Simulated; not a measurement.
# Al2O3 (R-3c): Mo_Al, q = −1, part 2 of 2

Aim: the structure, spin and electronic states of Mo_Al in Al2O3 (R-3c) with charge −1. The model is a cell of 80 host atoms with 1 Al taken out and 1 Mo put in.

Plane-wave PAW DFT, PBEsol; relaxation and single points of a defect supercell at fixed charge in a uniform background.

So far: Starting point; Relaxing the atoms, PBEsol.

## (3) Single point on the relaxed structure

Level of this step: plane-wave PAW DFT, PBEsol; single point of a charged defect supercell on the structure relaxed with PBEsol; PAW set soft_1.

The relaxed structure is kept and the sampling changed to a 2×2×2 shifted mesh. This run also reports how far each state near the gap is spread, and the spin density at the nuclei.

The sampling is now a 2×2×2 shifted mesh.

The input, qm1_M4.point/input.yaml:

```yaml
crystal:
  checkpoint: "../qm1_M4.relax.run"
  host: checkpoint
total_charge: -1
basis:
  ecutwfc: 420
  xc_grid: 2
hamiltonian:
  xc: pbesol
  pseudopotentials: { kind: paw, paw: { folder: soft_1 }, xc_functional: pbe }
kpoints:
  mp_grid: { grid: [2, 2, 2], shift: [0.5, 0.5, 0.5] }
magnetization:
  spin_polarized: true
  initial_magnetization: 4
  spin_locking: { lock_magnetization: hard }
scf:
  occupations: { method: fermi_dirac, width: 0.01 }
  max_iter: 80
output:
  forces: true
  eigenvalues: true
  charged_corrections:
    epsilon: [3.29, 3.29, 3.26]
    static_epsilon: [9.66, 9.66, 11.75]
    defect_position: [0.426023, 0.426023, 0.426023]
  eigenstates: { localisation: true }
  populations: true
  efg: {}
  band_densities: [{ bands: [v1, v1] }, { bands: [c1, c1] }]
  write_density: true
  write_potential: true
  volumetric_format: npy
checkpoint:
  read: "../qm1_M4.relax.run"
  write: "../qm1_M4.point.run"
  compress: false
  write_wavefunctions: false
  write_every: 100000
```

Command:

```
dft run input.yaml --threads 4 --pin off --max-ram 15073MiB --backend cpu --events-out ev --progress --plain --runs-dir out
```

Numbers of over 12 decimals in the logs are rounded to 6 here.

Log:

```text
[...]
crystal.checkpoint: the structure is that of <dir>, a `relax` run, at its step 5: its result, under pbesol at a charge of -1 e; 80 atoms read, 1 with a starting moment; crystal.structure_sha256 for this input is
Mo: output.efg is read without spin–orbit coupling, which moves field gradients at and beside such atoms by some per cent and up to a factor of two; PAW files take it under magnetization.noncollinear and magnetization.spin_orbit
[...]
Crystal: 80 atoms, lattice volume = 684.717 Å³
Basis set: ecut = 420 eV, 13355 PW (Γ), exchange–correlation on 144×144×144 points (8 copies of the dense FFT grid, shifted against one another)
Bands: 280, of which v1, the nominal top of the filled ones, is band 198 counted from 1 (197 counted from 0)
Symmetry: 1 space group operations
[...]
k-points: 4 of 8 (time reversal used)
[...]
Starting moments: Σ|m| = 4 μB on 1 of 80 sites; this step starts from the density that it was given
[...]
SCF iter  10: F=-48183.543647 eV  HF=-48183.543647 eV  |F-HF|=2.88e-9  |Δ(HF+E_count)|=   1.68e-9  Δρ=5.09e-7 (↑5.09e-7 ↓2.99e-7)  dr2=4.13e-9  dr2_m=2.82e-10  M=4.000 μB ∫|m|=4.045 μB  ethr=1.62e-11  ⟨swp⟩=6.8  Hψ=9805  notcnv=0
SCF 1 converged in 10 iterations: F = -48183.543647 eV  dr2 = 4.13e-9
[...]
SCF converged after 10 iterations
Stability checked in part: among states of this total moment the steps that led to this state did not find it unstable. No probe was made; neither looks for a lower state of another moment (fixed_total_moment; see scf.lower_state_search)
Magnetization: 4.0000 μB (200.0000 up, 196.0000 down)
Absolute magnetization: 4.0494 μB (∫|ρ↑−ρ↓|, with the PAW one-centre terms)
[...]
Per-site moments (μB) at R_I (Å): [(0.00410197, 0.761693), (1.587595, 0.835935), (0.00294939, 0.766899), [... 77 left out ...]
Free energy (F): -48183.543647 eV
[...]
Internal energy: -48183.543299 eV  (E = F + TS)
E sigma→0 (E₀):  -48183.543473 eV
Entropy (-TS):   -0.000348 eV (-0.004 meV/atom)
Fermi energy:    14.097402 (↑ 15.037703, ↓ 10.504320) eV
[...]
--- Forces (eV/Å), atoms counted from 1 ---
  atom   1  Al    -0.00348264    -0.00148340     0.26692988
  atom   2  Mo     0.00302635    -0.00024859     0.48531437
  [... 15 atoms left out ...]
  atom  18  O      0.15667007    -0.31360696    -0.36675389
  [... 1 atom left out ...]
  atom  20  O     -0.27351640    -0.39172951     0.22557731
  [... 4 atoms left out ...]
  atom  25  O     -0.35212337     0.02018997    -0.36575602
  atom  26  O     -0.20294965     0.43402175     0.22660752
  [... 6 atoms left out ...]
  atom  33  Al     0.19841460     0.11703901     0.04478170
  [... 13 atoms left out ...]
  atom  47  O      0.19088725     0.29102166    -0.36593485
  [... 1 atom left out ...]
  atom  49  O      0.47579706    -0.04160204     0.22538159
  [... 3 atoms left out ...]
  atom  53  Al    -0.19930722     0.11098861     0.04548258
  [... 27 atoms left out ...]
  max |Σ_I F_I| component: 1.07e-5 eV/Å
--- PAW observables at the nuclei: V_zz in 10²¹ V/m², potentials from the cell's mean, atoms counted from 1 ---
  atom   1  Al V_zz =    +1.105108   η = 0.0035   by run symmetry: allowed
            electrostatic potential = -1231.703501 V   contact ρ = 10082.204988 e/Å³   contact ρ_s (e/Å³): all electrons +0.394293, valence +0.404421
  atom   2  Mo V_zz =    +1.278997   η = 0.0050   by run symmetry: allowed
[...]
atom  18  O  V_zz =    -3.916709   η = 0.4559   by run symmetry: allowed
[...]
atom  20  O  V_zz =    -3.430542   η = 0.5261   by run symmetry: allowed
[...]
atom  25  O  V_zz =    -3.919822   η = 0.4550   by run symmetry: allowed
[...]
atom  26  O  V_zz =    -3.431842   η = 0.5255   by run symmetry: allowed
[...]
atom  33  Al V_zz =    -0.465019   η = 0.5651   by run symmetry: allowed
[...]
atom  47  O  V_zz =    -3.919442   η = 0.4571   by run symmetry: allowed
[...]
atom  49  O  V_zz =    -3.432407   η = 0.5254   by run symmetry: allowed
[...]
atom  53  Al V_zz =    -0.464926   η = 0.5624   by run symmetry: allowed
[...]
F Makov-Payne    = n/a  (the rows are of the electrons' constant alone; dft place-levels tells what screens the charge)
[...]
--- Band table (eV; the first three rows and the last of 8) ---
[...]
[... further k-points left out ...]
--- Löwdin populations: 80 sites ---
  site symbol       q [e]    m [muB]
     0     Al      1.7858     0.0228
     1     Mo     12.9319     2.7797
  [... 15 atoms left out ...]
    17      O      6.7376     0.0461
  [... 1 atom left out ...]
    19      O      6.7393     0.0597
  [... 4 atoms left out ...]
    24      O      6.7376     0.0462
    25      O      6.7393     0.0597
  [... 6 atoms left out ...]
    32     Al      1.7816     0.0193
  [... 13 atoms left out ...]
    46      O      6.7375     0.0461
  [... 1 atom left out ...]
    48      O      6.7394     0.0597
  [... 3 atoms left out ...]
    52     Al      1.7816     0.0193
  [... 27 atoms left out ...]
  spilling = 0.007779 (of n_electrons = 396.000000)
--- Band densities, each state counted as filled ---
  window                                       electrons  max residual (eV)  cut levels
  bands: [v1, v1]                    1.000000 + 1.000000             1.5e-4           0
  bands: [c1, c1]                    1.000000 + 1.000000             2.0e-4           0
```

Elapsed: 2.6 min, on 4 threads of Arm Neoverse V2, shared host; peak memory 4.1 GiB.

Under PBEsol at a 2×2×2 shifted mesh the largest force component on this structure is 0.49 eV/Å, so it isn't at rest in these settings.

From eigenstates.tsv, first k-point; energies on the run's zero. The participation number counts the atoms that a state is spread over, of 80; bands count from 0.

| spin | band | energy (eV) | occupation | participation | largest share on | share |
| --- | --- | --- | --- | --- | --- | --- |
| down | 190 | 7.537 | 1.00 | 30.3 | O50 | 0.07 |
| down | 191 | 7.561 | 1.00 | 43.2 | O80 | 0.03 |
| down | 192 | 7.640 | 1.00 | 31.5 | O18 | 0.08 |
| down | 193 | 7.641 | 1.00 | 45.6 | O25 | 0.04 |
| down | 194 | 7.791 | 1.00 | 40.6 | O79 | 0.04 |
| down | 195 | 7.807 | 1.00 | 31.6 | O20 | 0.06 |
| down | 196 | 13.214 | 0.00 | 2.2 | Mo2 | 0.67 |
| down | 197 | 13.224 | 0.00 | 2.2 | Mo2 | 0.67 |
| down | 198 | 13.279 | 0.00 | 2.3 | Mo2 | 0.66 |
| down | 199 | 14.208 | 0.00 | 79.0 | O5 | 0.01 |
| down | 200 | 15.675 | 0.00 | 78.0 | O16 | 0.02 |
| up | 194 | 7.760 | 1.00 | 43.9 | O79 | 0.04 |
| up | 195 | 7.771 | 1.00 | 34.7 | O76 | 0.06 |
| up | 196 | 11.293 | 1.00 | 2.2 | Mo2 | 0.67 |
| up | 197 | 11.306 | 1.00 | 2.2 | Mo2 | 0.67 |
| up | 198 | 11.395 | 1.00 | 2.2 | Mo2 | 0.66 |
| up | 199 | 14.137 | 1.00 | 79.1 | O16 | 0.01 |
| up | 200 | 15.140 | 0.00 | 2.9 | Mo2 | 0.57 |
| up | 201 | 15.149 | 0.00 | 2.9 | Mo2 | 0.57 |
| up | 202 | 15.606 | 0.00 | 77.9 | Al1 | 0.02 |
| up | 203 | 16.633 | 0.00 | 67.2 | Al1 | 0.02 |
| up | 204 | 16.756 | 0.00 | 62.1 | O50 | 0.03 |

Under PBEsol at the first k-point of a 2×2×2 shifted mesh, the highest filled state is spin up, spread over 79 of 80 atoms, and the lowest empty one, 0.92 eV below it, is spin down, spread over 2 of 80 atoms.

Valence electrons by atom (Löwdin), nearest atoms first, with the excess over far atoms of the same element, which can also hold differences between inequivalent host sites (the log counts sites from 0):

| atom | distance from the centre (Å) | electrons | excess |
| --- | --- | --- | --- |
| Mo2 | 0.00 | 12.932 | - |
| O20 | 2.02 | 6.739 | -0.041 |
| O49 | 2.02 | 6.739 | -0.041 |
| O26 | 2.03 | 6.739 | -0.041 |
| O18 | 2.08 | 6.738 | -0.043 |
| O25 | 2.08 | 6.738 | -0.043 |
| O47 | 2.08 | 6.738 | -0.043 |
| Al1 | 2.70 | 1.786 | 0.024 |

The largest moments in the atoms' spheres: Mo2 1.59, O26 0.05, O20 0.05, O49 0.05, O25 0.04, O18 0.04 μB.

Isotropic hyperfine couplings from the contact spin densities (Fermi contact term with core polarisation, no dipolar part), the largest:

| atom | isotope | distance from the centre (Å) | contact spin density (e/Å³) | A (MHz) |
| --- | --- | --- | --- | --- |
| Mo2 | 95Mo | 0.00 | -4.73 | 51.3 |
| Al14 | 27Al | 3.53 | 0.522 | 22.6 |
| Al24 | 27Al | 3.53 | 0.522 | 22.6 |
| Al44 | 27Al | 3.53 | 0.522 | 22.5 |
| Al64 | 27Al | 3.54 | 0.500 | 21.6 |
| Al54 | 27Al | 3.53 | 0.499 | 21.6 |
| Al34 | 27Al | 3.54 | 0.499 | 21.6 |
| Al53 | 27Al | 2.84 | 0.491 | 21.2 |
| Al33 | 27Al | 2.84 | 0.491 | 21.2 |
| Al63 | 27Al | 2.85 | 0.491 | 21.2 |

Spin density in the ac plane at fractional y = 0.426, through the centre, with atoms of Mo and O and Al within 0.45 Å of it.

Values in e/Å³, 13 rows by 16 columns, each cell a mean:
```
0.00 0.00 0.00 0.00 0.00 0.00 0.00 0.00 0.00 0.00 0.00 0.00 0.00 0.00 0.00 0.00
0.00 0.00 0.00 0.00 0.00 0.00 0.00 0.00 0.00 0.00 0.00 0.00 0.00 0.00 0.00 0.00
0.00 0.00 0.00 0.00 0.00 0.00 0.00 0.00 0.00 0.00 0.00 0.00 0.00 0.00 0.00 0.00
0.00 0.00 0.00 0.01 0.03 0.01 0.00 0.00 0.00 0.00 0.00 0.00 0.00 0.00 0.00 0.00
0.00 0.00 0.00 0.01 0.03 0.00 0.00 0.00 0.00 0.00 0.00 0.00 0.01 0.00 0.00 0.00
0.00 0.00 0.00 0.01 0.04 0.05 0.06 0.04 0.01 0.00 0.00 0.00 0.00 0.00 0.00 0.00
0.00 0.00 0.00 0.00 0.09 0.48 0.45 0.38 0.08 0.01 0.00 0.00 0.00 0.00 0.00 0.00
0.00 0.00 0.00 0.00 0.01 0.24 0.71 0.65 0.34 0.04 0.00 0.00 0.00 0.00 0.00 0.00
0.00 0.00 0.00 0.00 0.00 0.03 0.22 0.26 0.35 0.10 0.01 0.00 0.00 0.00 0.00 0.00
0.00 0.00 0.00 0.00 0.00 0.00 0.00 0.01 0.02 0.04 0.01 0.00 0.00 0.00 0.00 0.00
0.00 0.00 0.00 0.00 0.00 0.00 0.00 0.02 0.03 0.01 0.00 0.00 0.00 0.00 0.00 0.00
0.00 0.00 0.00 0.00 0.00 0.00 0.00 0.00 0.00 0.01 0.00 0.00 0.00 0.00 0.00 0.00
0.00 0.00 0.00 0.00 0.00 0.00 0.00 0.00 0.00 0.00 0.00 0.00 0.00 0.00 0.00 0.00
```
Columns run along a (10.3 Å), rows up along c (10.3 Å). Atoms in or near the plane, at fractional coordinates: Mo at (0.43, 0.43), O at (0.03, 0.22), O at (0.28, 0.12), Al at (0.43, 0.93), O at (0.03, 0.72), O at (0.26, 0.64), Al at (0.93, 0.43), O at (0.53, 0.21), O at (0.78, 0.12), Al at (0.93, 0.93), O at (0.53, 0.72), O at (0.78, 0.62).

Valence density in the ac plane at fractional y = 0.426, through the centre, with atoms of Mo and O and Al within 0.45 Å of it. It is the smooth field of the valence electrons, not physical close to the nuclei.

Ten steps, logarithmic in the rise over the least value, from '_' (0.0 e/Å³) to '@' (7.0 e/Å³), each cell a mean:
```
::........--------::..____..::........::------::::..__....
::::::....--==++==--::______..::::....::--======--..____..
..::::....::--==++==--::..__..::::::....--==++==--::..____
::..........::--==----::::::::::........::--====----::::::
--::......::::::::::::--======--..........::::--::::--====
**==::....--====--::::--==****++--......::----::::::==++**
%%##++::::==**##**==::::==**%%%%**--..::==++++++--::--++##
%%%%**--::--**%%%%##==::::++##%%##++::::==**%%##++--::--**
++**++==::::==**%%##++--..::==****++--::--++%%%%##++::..--
::------::..::==++**++--::__..::----::....--++####++--..__
____..........::--==++==--..____............--==++++--..__
________..::::::--++####**==::..____....::::::::----::::..
::......::--------++%%@@@@%%++::..__..::------::::..__....
::::::....--========##@@@@@@%%==::....::--======--..____..
..::::....::========++%%@@@@%%**--::....--==++==--::..____
::..........::--==----==**####**--::....::--====----::::::
--::........::::::::::--==++++==--........::::::::::--====
**==::....::------::::--==++**++--......::----::::::==++**
%%##++::..--==++++==::::==**%%##++--..::==++++++--::--++##
%%%%**==::--++##%%**==::--++##%%##++::::==**%%##++--::--**
++**++==::::==##%%%%**--::::++****++--::--++%%%%##++::..--
::------::..::==**##**==::..::--====--....--++####++--..__
____..........::--++++==::..____..::::......--==++++--::__
..______..::::::::::----::....______....::::::::----::::..
```
Columns run along a (10.3 Å), rows up along c (10.3 Å). Atoms in or near the plane, at fractional coordinates: Mo at (0.43, 0.43), O at (0.03, 0.22), O at (0.28, 0.12), Al at (0.43, 0.93), O at (0.03, 0.72), O at (0.26, 0.64), Al at (0.93, 0.43), O at (0.53, 0.21), O at (0.78, 0.12), Al at (0.93, 0.93), O at (0.53, 0.72), O at (0.78, 0.62).

Electrostatic potential energy in the ac plane at fractional y = 0.426, through the centre, with atoms of Mo and O and Al within 0.45 Å of it. With pseudopotentials it is smooth inside the atoms' cores, unlike the true potential.

Ten even steps from '_' (-26 eV) to '@' (14 eV), each cell a mean:
```
%%@@@@@@@@@@@@@@%%**++%%%%++**@@@@@@@@@@@@@@@@##++**%%**++
++%%@@@@@@@@%%%%%%##++%%@@@@++##@@@@@@@@@@%%%%%%****@@@@##
++##@@@@@@@@%%%%%%%%##++##%%**++%%@@@@@@%%%%##%%%%****%%##
++##%%@@@@%%##****##%%##**++++++%%@@@@@@%%****##%%%%**++++
##%%@@@@@@@@##**++**##%%%%######%%@@@@@@%%**++++##%%%%%%##
++%%@@@@@@@@%%##++++##%%%%++==##@@@@@@@@@@##**++**##%%##==
__--%%@@@@@@##==++####%%%%==__..**@@@@@@@@##****##%%%%##..
....++%%@@@@**..__==%%@@@@%%--__--##@@@@@@++..::**%%@@@@**
%%**##%%%%@@%%==....##@@@@@@@@****%%%%%%@@##..__::%%@@@@@@
@@@@@@%%%%%%@@%%**++##@@@@@@@@@@@@%%%%%%@@@@##--::##@@@@@@
@@@@@@@@@@@@@@@@%%##**##%%@@@@@@@@@@@@@@@@@@@@%%**##%%@@@@
@@@@@@@@@@@@@@@@%%==..__::**%%@@@@@@@@@@@@@@%%##++++++**%%
%%@@@@@@@@@@@@@@%%==________++%%@@@@@@@@@@@@@@##++**%%**++
++%%@@@@@@@@%%%%%%**..________++%%@@@@@@@@%%%%%%****@@@@##
++##@@@@@@@@%%%%%%%%++..______::##@@@@@@%%%%##%%%%****%%##
++##%%@@@@%%##**##%%%%**--____--##@@@@@@%%##**##%%%%**++++
##%%@@@@@@%%##++++**%%%%%%**++**%%@@@@@@%%**++++**%%%%%%##
++%%@@@@@@@@%%**++++##%%%%****##%%@@@@@@@@%%**++++##%%##==
__--%%@@@@@@%%******##%%%%==__::**@@@@@@@@##****####%%##..
....++%%@@@@##::..==%%@@@@##::__::##@@@@@@++..::**%%@@@@**
%%**##%%%%@@%%==____++@@@@@@%%====##%%@@@@##::__::%%@@@@@@
@@@@@@%%%%%%@@%%++::==%%@@@@@@@@@@%%%%%%@@@@##--::##@@@@@@
@@@@@@@@@@@@@@@@%%######%%@@@@@@@@@@@@@@@@@@@@%%**##%%@@@@
@@@@@@@@@@@@@@@@%%**++++++##@@@@@@@@@@@@@@@@%%##++++++**%%
```
Columns run along a (10.3 Å; values clipped at the 3rd and 97th percentile), rows up along c (10.3 Å). Atoms in or near the plane, at fractional coordinates: Mo at (0.43, 0.43), O at (0.03, 0.22), O at (0.28, 0.12), Al at (0.43, 0.93), O at (0.03, 0.72), O at (0.26, 0.64), Al at (0.93, 0.43), O at (0.53, 0.21), O at (0.78, 0.12), Al at (0.93, 0.93), O at (0.53, 0.72), O at (0.78, 0.62).

From the caveats of place-levels on the PBEsol run of this state at a 2×2×2 shifted mesh, each cut to its opening words:

- charge −1 (4 μB): it parts from the run at its places by a charge that spreads by about 2.5 Å along one vector (1.4 Å or more is wide), by its potential at epsilon [3.29, 3.29, [...]
- charge −1 (4 μB): the host's ions (past the first shell or, of a walk that freed a part, those that it held) aren't shown at rest: they stand up to 0.050 Å off their sites, 0.95 [...]
- charge −1 (4 μB): its moments are held at its close (magnetization.spin_locking), by a field of 0.884 eV a Bohr magneton, and its energy and levels are of the state that this [...]

## (4) Outcome

* charge: −1
* total moment: 4.00 μB, locked in the input
* energy over the lowest state of this charge, uncorrected: 1.76 eV
* energy gained in the first finished relaxation of this state as set up: 3.84 eV, from the randomly displaced start
* largest displacement from the ideal sites: 0.16 Å
* neighbours of Mo2: O 2.03, O 2.03, O 2.03, O 2.08, O 2.08, O 2.08 Å
* correction by place-levels, image charge and alignment (PBEsol): -0.12 eV
* move of Mo2 off its site: 0.01 Å
* highest filled state at the first k-point: spin up, spread over 79 of 80 atoms
* lowest empty state at the first k-point: 0.92 eV below it, spin down, spread over 2 of 80 atoms

What this shows: At charge −1 the cell relaxes by 3.84 eV from its start (a figure that depends in part on that start) in its first finished relaxation; after the last one (PBEsol) atoms stand up to 0.16 Å from the ideal sites; at the first k-point the highest filled state is spread over 79 of 80 atoms and the lowest empty one lies 0.92 eV below it. place-levels (PBEsol) holds charge −1 at 2 μB (lowest), 0 μB (0.66 eV over the lowest) and 4 μB (1.69 eV over the lowest), and puts (0/−1) at 5.45 eV above the valence top, with a gap of 6.04 eV. Another run of this charge, with another spin or start, lies 1.76 eV lower under PBEsol at a 2×2×2 shifted mesh, so this is not the ground state. The energy fell by 3.839 eV from the randomly displaced start; against the sites as typed, O49 ends farthest off, by 0.16 Å, once the mean shift is taken out. What this leaves open: PBEsol makes the gap too small and tends to spread out bound carriers; force components of up to 0.49 eV/Å remain in a run at the final settings.

[Logs are printed without paths, hosts, clocks, repeated set-up lines and the standing remarks that a program may print on its own settings, such as how far it seeks lower states.]

[Hosts, paths, dates, database ids (printed as entryN), source tags and the programs' standing remarks are cut or masked in the printed files.]

[A defect's name tells the site on which it was built; relaxed atoms can leave that site.]

[For some hosts the program warned that the k-mesh of the response run may be too coarse for force constants and the static dielectric constant; such warnings are not shown here.]
